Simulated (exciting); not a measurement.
Consider K2S, space group Fm-3m.

```cif
data_structure
_symmetry_space_group_name_H-M 'P 1'
_symmetry_Int_Tables_number 1
_cell_length_a 5.2262
_cell_length_b 5.2262
_cell_length_c 5.2262
_cell_angle_alpha 60.000
_cell_angle_beta 60.000
_cell_angle_gamma 60.000
_cell_volume 100.94
loop_
_atom_site_label
_atom_site_type_symbol
_atom_site_fract_x
_atom_site_fract_y
_atom_site_fract_z
_atom_site_occupancy
K1 K 0.75000 0.75000 0.75000 1
K2 K 0.25000 0.25000 0.25000 1
S3 S 0.00000 0.00000 0.00000 1
```

Absorber: atom 3, with 8 K at 3.20 Å (cubic, site symmetry m-3m). Method: exciting, all-electron LAPW+lo, PBEsol, exchange and screened direct term (singlet BSE), 3×3×3 shifted k points, 45 conduction bands, |G+q| up to 3 bohr⁻¹, full RPA screening with nempty = 75, Lorentzian half width 0.45 eV.

Q: What does the S K spectrum look like, and is there a bound core exciton?

Bound core exciton? Undecided on this mesh: the first bright state (over 5 % of the brightest) lies at -0.17 eV from the Kohn–Sham onset and at -0.61 eV from the lowest bare transition of its own mesh; weaker or dark states reach down to -0.71 eV. Maxima (height): 0.1 eV (1.00), 2.0 eV (0.94), 5.0 eV (0.89), 8.8 eV (0.29), 10.7 eV (0.34), 16.0 eV (0.39) and 17.8 eV (0.44); 2 lower ones aren't listed.

Energy from the Kohn–Sham onset, core level to the lowest empty state found on the meshes used; Im ε in relative units:

```csv
E (eV),Im ε
-4.5,0.02
-4.0,0.03
-3.5,0.03
-3.0,0.04
-2.5,0.05
-2.0,0.07
-1.5,0.11
-1.0,0.20
-0.5,0.44
0.0,0.95
0.5,0.79
1.0,0.55
1.5,0.62
2.0,0.94
2.5,0.80
3.0,0.65
3.5,0.65
4.0,0.73
4.5,0.81
5.0,0.89
5.5,0.84
6.0,0.62
6.5,0.40
7.0,0.29
7.5,0.25
8.0,0.28
8.5,0.28
9.0,0.28
9.5,0.25
10.0,0.26
10.5,0.34
11.0,0.31
11.5,0.24
12.0,0.22
12.5,0.23
13.0,0.22
13.5,0.23
14.0,0.24
14.5,0.25
15.0,0.27
15.5,0.34
16.0,0.39
16.5,0.38
17.0,0.37
17.5,0.42
18.0,0.42
18.5,0.32
19.0,0.25
19.5,0.21
20.0,0.21
20.5,0.23
21.0,0.23
21.5,0.24
22.0,0.25
22.5,0.20
```

With 27 k points the binding energies are rough, and fine structure above the first lines is partly noise of the mesh. Exchange and the short-range direct term aren't converged in the kernel cutoff. The zero comes from the unshifted 3×3×3 ground-state mesh; it is exact only where the band minimum lies on that mesh. The structure is a published determination, not relaxed.

Measured cost of this study's runs, whether or not they are used above (exciting, PBEsol, LAPW, K2S, 3 atoms, k-mesh 3×3×3), all on 4 MPI ranks of Arm Neoverse V2, shared host:

| run | empty bands | runs | wall time |
| --- | --- | --- | --- |
| SCF | – | 2 | 18 to 20 s each |
| core-level BSE | 45 | 1 | 10 min |

Each time is that of one step. Some steps read the files of earlier runs, which need not all be listed here.

[Banner, clock and machine lines of the logs are left out without a mark of their own.]

[Logs are printed without paths, hosts, clocks, repeated set-up lines and the standing remarks that a program may print on its own settings, such as how far it seeks lower states.]

[Hosts, paths, dates, database ids (printed as entryN), source tags and the programs' standing remarks are cut or masked in the printed files.]
